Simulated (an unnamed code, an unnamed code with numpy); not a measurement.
# CeO2: deformation potentials from strained cells, part 2 of 2

Wanted: volume and shear deformation potentials of CeO2, with elastic constants from the same runs. The cell was relaxed beforehand at this level; its volume lies 0.5 % under that of the starting entry.

unnamed code; DFT PBEsol, scalar-relativistic, plane waves, PAW; PAW set soft_1.

So far. Step 6 (Strained cell: along z, +0.5 %): At this level the gap is 2.06 eV on the k-mesh of the self-consistent run, which can miss the band edges. Step 7 (Strained cell: along z, -0.5 %): The run ends at a pressure of 0.97 GPa.

## (9) Strained cell: shear along [111], -0.5 %

The same strain reversed: the difference of the two runs gives the linear term.

The cell differs from the one that the last finished run ended in (a 3.837 → 3.798 Å, b 3.837 → 3.798 Å, c 3.837 → 3.798 Å, α 59.3 → 60.7°, β 59.3 → 60.7°, γ 59.3 → 60.7°).

input.yaml reads:

```yaml
crystal:
  lattice:
    - [-0.0269927111, 2.6857747572, 2.6857747572]
    - [2.6857747572, -0.0269927111, 2.6857747572]
    - [2.6857747572, 2.6857747572, -0.0269927111]
  atoms:
    - { symbol: Ce, position: [0.0, 0.0, 0.0] }
    - { symbol: O, position: [0.25, 0.25, 0.25] }
    - { symbol: O, position: [0.75, 0.75, 0.75] }
kpoints:
  mp_grid: { grid: [6, 6, 6] }
hamiltonian:
  xc: pbesol
  pseudopotentials: { kind: paw, paw: { folder: soft_1 }, xc_functional: pbe }
scf:
  occupations: { method: gaussian, width: 0.01 }
  n_extra_bands: 6
output:
  forces: true
  stress: true
  eigenvalues: true
  eigenstates:
    kpoints:
      - [0.0, 0.5, 0.0]
      - [0.5, 0.0, 0.0]
      - [0.0, 0.0, 0.5]
      - [0.5, 0.5, 0.5]
      - [0.0, 0.5, 0.5]
      - [0.5, 0.0, 0.5]
      - [0.5, 0.5, 0.0]
      - [0.0, -0.26915498, 0.26915498]
      - [-0.26915498, 0.0, 0.26915498]
      - [-0.26915498, 0.26915498, 0.0]
      - [-0.26915498, 0.46169004, -0.26915498]
      - [-0.26915498, -0.26915498, 0.46169004]
      - [0.46169004, -0.26915498, -0.26915498]
  write_potential: true
  volumetric_format: npy
basis:
  ecutwfc: 600.0
relax:
  adjacent_minimum: "off"
  f_tol: 0.002
  max_steps: 30
```

Command:

```
$ dft run input.yaml --threads 8 --pin off --max-ram 16384MiB --backend cpu --events-out ev --progress --plain --runs-dir out
```

Numbers of over 12 decimals in the logs are rounded to 6 here.

Output:

```text
[...]
Crystal: 3 atoms, lattice volume = 39.331 Å³
Basis set: ecut = 600 eV, 1327 PW (Γ), exchange–correlation on 64×64×64 points (8 copies of the dense FFT grid, shifted against one another)
Bands: 18, of which v1, the nominal top of the filled ones, is band 12 counted from 1 (11 counted from 0)
Symmetry: 12 space group operations
[...]
k-point 31: bands = [... 8 lower, 9.5182, 9.5636, 9.9900, 9.9900, 12.7610, 12.9517, 12.9517, 13.0821, ... 2 higher]
--- Relaxed structure (3 steps of the walk, 3 accepted, 0 SCFs on fresh bases) ---
  F+E_penalty+E_count = -7612.12469356 eV   max|allowed force component| = 2.548e-5 eV/Å
  atoms:
    - { symbol: Ce, position: [0, 0, 0] }
    - { symbol: O, position: [0.250308, 0.250308, 0.250308] }
    - { symbol: O, position: [0.749692, 0.749692, 0.749692] }
[key lines of the parts left out:]
SCF converged after 4 iterations
Free energy (F): -7612.124694 eV
Fermi energy:    11.711967 eV
P = ⅓ Tr σ = 0.0466 GPa (0.466 kbar)
```

The job ended after 1.4 s (8 threads of Arm Neoverse V2, shared host; peak memory 0.41 GiB; 7.6 s of CPU time).

From the run's Fermi level; bands 1 to 12 are filled. Levels at the listed points:

```tsv
k1	k2	k3	band 10 (eV)	band 11 (eV)	band 12 (eV)	band 13 (eV)	band 14 (eV)	band 15 (eV)
0	0.5	0	-2.179	-1.796	-1.71	1.04	1.232	1.233
0.5	0	0	-2.179	-1.796	-1.71	1.04	1.232	1.233
0	0	0.5	-2.179	-1.796	-1.71	1.04	1.232	1.233
0.5	0.5	0.5	-2.148	-1.722	-1.722	1.049	1.24	1.24
0	0.5	0.5	-1.806	-1.718	-1.578	1.071	1.192	1.196
0.5	0	0.5	-1.806	-1.718	-1.578	1.071	1.192	1.196
0.5	0.5	0	-1.806	-1.718	-1.578	1.071	1.192	1.196
0	-0.2692	0.2692	-2.296	-2.269	-0.9202	1.133	1.289	1.378
-0.2692	0	0.2692	-2.296	-2.269	-0.9202	1.133	1.289	1.378
-0.2692	0.2692	0	-2.296	-2.269	-0.9202	1.133	1.289	1.378
-0.2692	0.4617	-0.2692	-2.313	-2.26	-0.9147	1.14	1.286	1.391
-0.2692	-0.2692	0.4617	-2.313	-2.26	-0.9147	1.14	1.286	1.391
0.4617	-0.2692	-0.2692	-2.313	-2.26	-0.9147	1.14	1.286	1.391
```

## (10) Deformation potentials

Levels of different cells share no zero. Differences between bands need none; single edges are taken against the potential at the nuclei.

This step: DFT PBEsol, scalar-relativistic, plane waves, PAW; PAW set soft_1 (unnamed code with numpy post-processing).

This step gave:

| Property | Result |
| --- | --- |
| bulk modulus | 191.8 GPa |
| conduction volume potential | -2.312 eV, from the electrostatic potential at the nuclei |
| valence volume potential | 0.482 eV, from the electrostatic potential at the nuclei |
| C11 | 356.9 GPa |
| C12 | 109.1 GPa |
| C44 | 58.9 GPa |
| Ξu of the L valleys | -0.709 eV, Herring-Vogt Xi_u of that conduction valley |
| Ξu of the X valleys | 0.908 eV, Herring-Vogt Xi_u of that conduction valley |
| effective acoustic potentials | 2.37 eV, electrons, as the scattering model takes them: the volume part, with a shear part where a uniaxial potential or b and d were obtained; below cubic symmetry the r.m.s. over the strain directions that were run, each counted once |
| volume deformation potential of the gap | -2.794 eV, dE_gap/dlnV |
| pressure coefficient of the gap | 14.6 meV/GPa |

Central differences at +-0.005; hydro per unit volume strain; trig: xy = yz = xz; mean over a degenerate set; potential at the nuclei: smooth potential under a Gaussian of 0.2 Å, mean over atoms; neither reference gives absolute potentials. Deformation, by row:

```tsv
strain	band	point	kx (Å⁻¹)	ky (Å⁻¹)	kz (Å⁻¹)	dE/d(strain), from the electrostatic potential at the nuclei (eV)	the same from the deepest semicore band (eV)	lowest branch less the mean (eV)	highest branch less the mean (eV)
hydro	conduction	L	-0.582	0.582	-0.582	-2.312	-	-	-
hydro	conduction	X	-1.164	0	0	-2.408	-	-	-
hydro	valence	Γ-K 0.72	0	0.627	-0.627	0.482	-	-	-
zz	conduction	L	-0.582	0.582	-0.582	-2.306	-	-	-
zz	conduction	X	-1.164	0	0	-2.704	-	-	-
zz	conduction	X	0	0	-1.164	-1.796	-	-	-
zz	valence	Γ-K 0.72	0	0.627	-0.627	1.106	-	-	-
zz	valence	Γ-K 0.72	0.627	-0.627	0	-0.747	-	-	-
trig	conduction	L	-0.582	0.582	-0.582	0.472	-	-	-
trig	conduction	L	-0.582	-0.582	-0.582	-1.419	-	-	-
trig	conduction	X	-1.164	0	0	0.005	-	-	-
trig	valence	Γ-K 0.72	0	0.627	-0.627	0.436	-	-	-
trig	valence	Γ-K 0.72	-0.627	0	-0.627	-0.439	-	-	-
```

One per cent more volume, by uniform scaling, moves the gap of 1.96 eV by -28 meV.

## (11) What came out

```json
{"bulk modulus": "191.8 GPa", "conduction volume potential": "-2.312 eV, from the electrostatic potential at the nuclei", "valence volume potential": "0.482 eV, from the electrostatic potential at the nuclei", "C11": "356.9 GPa", "C12": "109.1 GPa", "C44": "58.9 GPa", "Ξu of the L valleys": "-0.709 eV, Herring-Vogt Xi_u of that conduction valley", "Ξu of the X valleys": "0.908 eV, Herring-Vogt Xi_u of that conduction valley", "effective acoustic potentials": "2.37 eV, electrons, as the scattering model takes them: the volume part, with a shear part where a uniaxial potential or b and d were obtained; below cubic symmetry the r.m.s. over the strain directions that were run, each counted once", "volume deformation potential of the gap": "-2.794 eV, dE_gap/dlnV", "pressure coefficient of the gap": "14.6 meV/GPa"}
```

The gap changes by -2.79 eV per unit of uniform volume strain, and by 15 meV per GPa of hydrostatic pressure. Uniform shrinking of the cell opens the gap. Differences between bands need no reference. Shifts of a single edge depend on the reference, and the one used here is not absolute. Spin–orbit coupling is left out, which can shift and split bands of the heavier elements. The run has no spin, although the cell holds d or f elements that can carry moments. The PAW files were made for PBE, whichever functional acts on the valence electrons.

[Launcher and loader lines and one remark on files are left out of these logs.]

[Logs are printed without paths, hosts, clocks, repeated set-up lines and the standing remarks that a program may print on its own settings, such as how far it seeks lower states.]

[Hosts, paths, dates, database ids (printed as entryN), source tags and the programs' standing remarks are cut or masked in the printed files.]
